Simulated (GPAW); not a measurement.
# Plasmon dispersion in zinc-blende AlN: a straight line in q² set against the free-electron gas

An electron microscope with a spectrometer can identify a nitride layer by its plasmon, the main peak of the energy-loss spectrum. The collection aperture admits a range of momentum transfers q, so the measured position depends on how the peak moves with q. We ask this for zinc-blende AlN, the metastable relative of the usual wurtzite form. Computed peaks at five q along one reciprocal axis give the long-wave energy and the dispersion coefficient. A sixth, withheld from the fit, tests the law.

## From the dielectric function to a line in q²

A plasmon is a free longitudinal oscillation of the charge, which needs no external field. Its condition is

ε(q, ω) = 0.

For a uniform electron gas, ε is the Lindhard function. When the electrons move slowly compared with the phase velocity of the wave, qv_F ≪ ω, it can be expanded:

ε = 1 − (ω_p²/ω²)[1 + (3/5)(qv_F/ω)² + …]

We keep the first correction and replace ω by ω_p inside it:

ω² = ω_p² + (3/5)v_F²q²

Taking the root to first order in q², with E_F = mv_F²/2, gives

E(q) = E_p + α ħ²q²/m, α = (3/5)E_F/E_p.

In the variable X = q² this is a straight line of slope 2α(ħ²/2m). With n = N_e/V, the density alone fixes both energies:

E_p² = 4πn (e²/4πε₀)(ħ²/m)

E_F = (ħ²/2m)(3π²n)^(2/3)

The mode meets the continuum of electron-hole pairs near q_c ≈ ω_p/v_F. Beyond that, even the ideal gas damps it.

## The line through five peaks

| quantity | symbol | value | unit | origin |
| --- | --- | --- | --- | --- |
| valence s and p electrons in the cell | N_e | 8 | – | from the formula |
| volume of the cell | V | 20.83 | Å³ | from the cell |
| withheld momentum transfer | q^* | 0.969 | 1/Å | setting of the series |

Constants: ħ^2/2m_0 = 3.81 eV Å²; e^2/4πε_0 = 14.4 eV Å.

The peaks come from a linear-response calculation in the random-phase approximation, on PBE bands. Each E is the centre of the part of the peak above half height.

Fitted rows; E is the centre of the peak above half height, weighted with the square of the loss, after smoothing with a Gaussian of 0.7 eV; u = q² less its mean, w = E less its mean; the sums of the last two columns are S_xx and S_xy (computed: GPAW 26.7.0, DFT, PBE, plane-wave PAW (GPAW data sets), scalar-relativistic, linear-response TDDFT, finite momentum transfer):

| q (1/Å) | width at half height (eV) | q² (1/Å²) | E (eV) | u | w | u² | u·w |
| --- | --- | --- | --- | --- | --- | --- | --- |
| 0.138 | 5.0 | 0.0190 | 21.47 | −0.23408 | −0.480 | 0.05479 | 0.11236 |
| 0.277 | 5.2 | 0.0767 | 21.51 | −0.17638 | −0.440 | 0.03111 | 0.07761 |
| 0.415 | 6.8 | 0.1722 | 21.82 | −0.08088 | −0.130 | 0.00654 | 0.01051 |
| 0.554 | 7.7 | 0.3069 | 22.07 | 0.05382 | 0.120 | 0.00290 | 0.00646 |
| 0.831 | 11.2 | 0.6906 | 22.88 | 0.43752 | 0.930 | 0.19142 | 0.40689 |
| sum |  | 1.2654 | 109.75 |  |  | 0.28676 | 0.61383 |
| mean |  | 0.25308 | 21.950 |  |  |  |  |

The slope is

b = S_xy/S_xx = 0.61383/0.28676 = 2.14 eV Å²,

and the intercept, from the two means, is

E₀ = 21.950 − 2.14 × 0.25308 = 21.408 eV.

Residuals of the line, E less (intercept + slope × q²) (arithmetic):

| q² | E | line | residual |
| --- | --- | --- | --- |
| 0.0190 | 21.47 | 21.449 | 0.021 |
| 0.0767 | 21.51 | 21.572 | −0.062 |
| 0.1722 | 21.82 | 21.777 | 0.043 |
| 0.3069 | 22.07 | 22.065 | 0.005 |
| 0.6906 | 22.88 | 22.886 | −0.006 |

For the scatter we square the residuals, add them, divide by n − 2 = 3 (n here counts the rows) and take the root. With the residuals carried to five decimals, this gives s = 0.046 eV. They show no clear arc, so within the fitted range a straight line serves well.

The dispersion coefficient follows from the slope:

α = b/(2ħ²/2m) = 2.14/(2 × 3.81) = 0.281

## The free-electron values

Eight valence electrons in the cell give

E_p = √(4π × 14.4 × 2 × 3.81 × 8/20.83) = 23.01 eV,

where the units under the root are eV Å × eV Å² / Å³ = eV². Further,

E_F = 3.81 × (3π² × 8/20.83)^(2/3) = 19.27 eV

α_RPA = 0.6 × 19.27/23.01 = 0.502

Since ħv_F = 2√(E_F ħ²/2m), the cutoff is

q_c = 23.01/(2√(19.27 × 3.81)) = 1.34 1/Å.

## The withheld momentum transfer

At q* = 0.969 1/Å,

X* = 0.969² = 0.9390 1/Å².

The fitted line predicts

E* = 21.408 + 2.14 × 0.9390 = 23.42 eV.

The same intercept with the free-electron slope predicts

E*_RPA = 21.408 + 2 × 0.502 × 3.81 × 0.9390 = 25.00 eV.

The point lies outside the fitted range, which enlarges the standard error of the fitted prediction:

σ_pred = s√(1 + 1/5 + (X* − mean X)²/S_xx)

σ_pred = 0.046 × √(1 + 1/5 + 0.6859²/0.28676) = 0.078 eV

| step | symbol | value | unit |
| --- | --- | --- | --- |
| slope | b | 2.14 | eV Å² |
| long-wave plasmon energy, the intercept | E_0 | 21.408 | eV |
| scatter about the line | s | 0.046 | eV |
| dispersion coefficient | α | 0.281 | – |
| free-electron plasmon energy | E_p | 23.01 | eV |
| free-electron Fermi energy | E_F | 19.27 | eV |
| free-electron dispersion coefficient | α_RPA | 0.502 | – |
| estimate of the cutoff wavevector | q_c | 1.34 | 1/Å |
| q² of the withheld row | X^* | 0.9390 | 1/Å² |
| predicted peak, fitted line | E^* | 23.42 | eV |
| predicted peak, fitted intercept with the free-electron slope | E^*_RPA | 25.00 | eV |
| standard error of a prediction at the withheld row | σ_pred | 0.078 | eV |

| quantity | model | reference value | unit | model less reference |
| --- | --- | --- | --- | --- |
| peak at the withheld q, fitted line | 23.42 | 24.15 (a) | eV | −0.73 |
| the same, free-electron slope | 25.00 | 24.15 (a) | eV | +0.85 |
| free-electron plasmon energy, against the intercept | 23.01 | 21.41 (b) | eV | +1.6 (+7.5 %) |
| free-electron α, against the fitted one | 0.502 | 0.281 (b) | – | +0.221 (+79 %) |

(a) Full calculation of the withheld momentum transfer, by GPAW 26.7.0, DFT, PBE, plane-wave PAW (GPAW data sets), scalar-relativistic, linear-response TDDFT, finite momentum transfer.

(b) The fit above.

The reference at q* is a calculation of the same kind as the fitted rows, not a measurement. It puts the peak at 24.15 eV, between the two predictions. The fitted line is 0.73 eV too low, about nine times σ_pred. That ratio is only a guide, because the scatter of computed rows is misfit and rounding rather than random error.

## What the differences say about AlN

**The long-wave energy.** The free-electron value is 1.6 eV above the intercept. The band gap cannot explain this. Electrons bound with a resonance ω_g have ε = 1 − ω_p²/(ω² − ω_g²), whose zero lies at ω² = ω_p² + ω_g², above the free value. The same expression shows what lowers a plasmon: electrons whose resonance lies above ω contribute positively to ε and screen the others.

AlN has no shallow d level, but two of its eight electrons occupy the deep nitrogen 2s band. Many of their transitions across the gap lie close to the plasmon or above it. Leaving them out altogether would lower E_p, which goes as √n, to roughly 20 eV. The intercept falls between the counts of six and eight. This argues for the 2s electrons as a main cause, though the opposing shift from the gap prevents reading off an effective number.

**The dispersion.** The free-electron α is 79 % too large, and the electron count cannot repair it. Since E_F goes as n^(2/3) and E_p as n^(1/2), α goes as n^(1/6), and dropping the 2s electrons changes it by only about 5 %. Exchange and correlation in the response are absent from both values, so they cannot separate them either. What remains is the crystal, with its bands and local fields, and the reading of a broad peak by its centre. The effect of the bands is visible in the width, already 5.0 eV at the smallest q, where the ideal gas has an undamped plasmon. In AlN the mode decays into interband transitions long before q_c.

**The withheld peak.** An error of 0.1 eV in the last fitted centre, which carries most of the weight in the slope, would move the prediction by little more than 0.1 eV. The miss is therefore a failure of the straight line.

A smooth q⁴ term is not a convincing remedy. Adding cX² to the line makes the slope between two rows b + c(X₁ + X₂), which grows steadily with the sum of their X. Between the last three fitted rows the slope goes only from about 1.9 to 2.1 eV Å², as that sum rises from 0.5 to 1.0 1/Å². From the last fitted row to the withheld one it jumps to about 5 eV Å², with the sum at 1.6 1/Å².

A change in the shape of the peak is a likelier cause, though this is conjecture. The width has grown to 11.2 eV at the last fitted row. If a flank on the high-energy side rises past half height, it enters the average all at once and pulls the centre upward. A shift of 0.7 eV is less than a tenth of that width.

For zinc-blende AlN along this axis, then, the line gives a long-wave plasmon of 21.4 eV and α = 0.28, and it is a sound interpolation up to about 0.8 1/Å. It should not be extended to 0.97 1/Å, although the free-electron cutoff would seem to allow it: the peak is already 11.2 eV wide at the last fitted row, and one energy describes so broad a peak poorly.

Wall times in the study that this comes from, which may hold more runs than are used here (GPAW, PBE, AlN, 2 atoms, cutoff 500 eV), all on 1 thread of Arm Neoverse V1, shared host:

| run | k-mesh | local-field cutoff | wall time |
| --- | --- | --- | --- |
| SCF | 10×10×10 | – | 4.7 s |
| states at fixed density | 18×18×18 | – | 44 s |
| loss spectrum | 18×18×18 | 60 eV | 63 s |

Each time is that of one step. Some steps read the files of earlier runs, which need not all be listed here.

[Starting structures of one or more of these runs were taken from the Materials Project.]
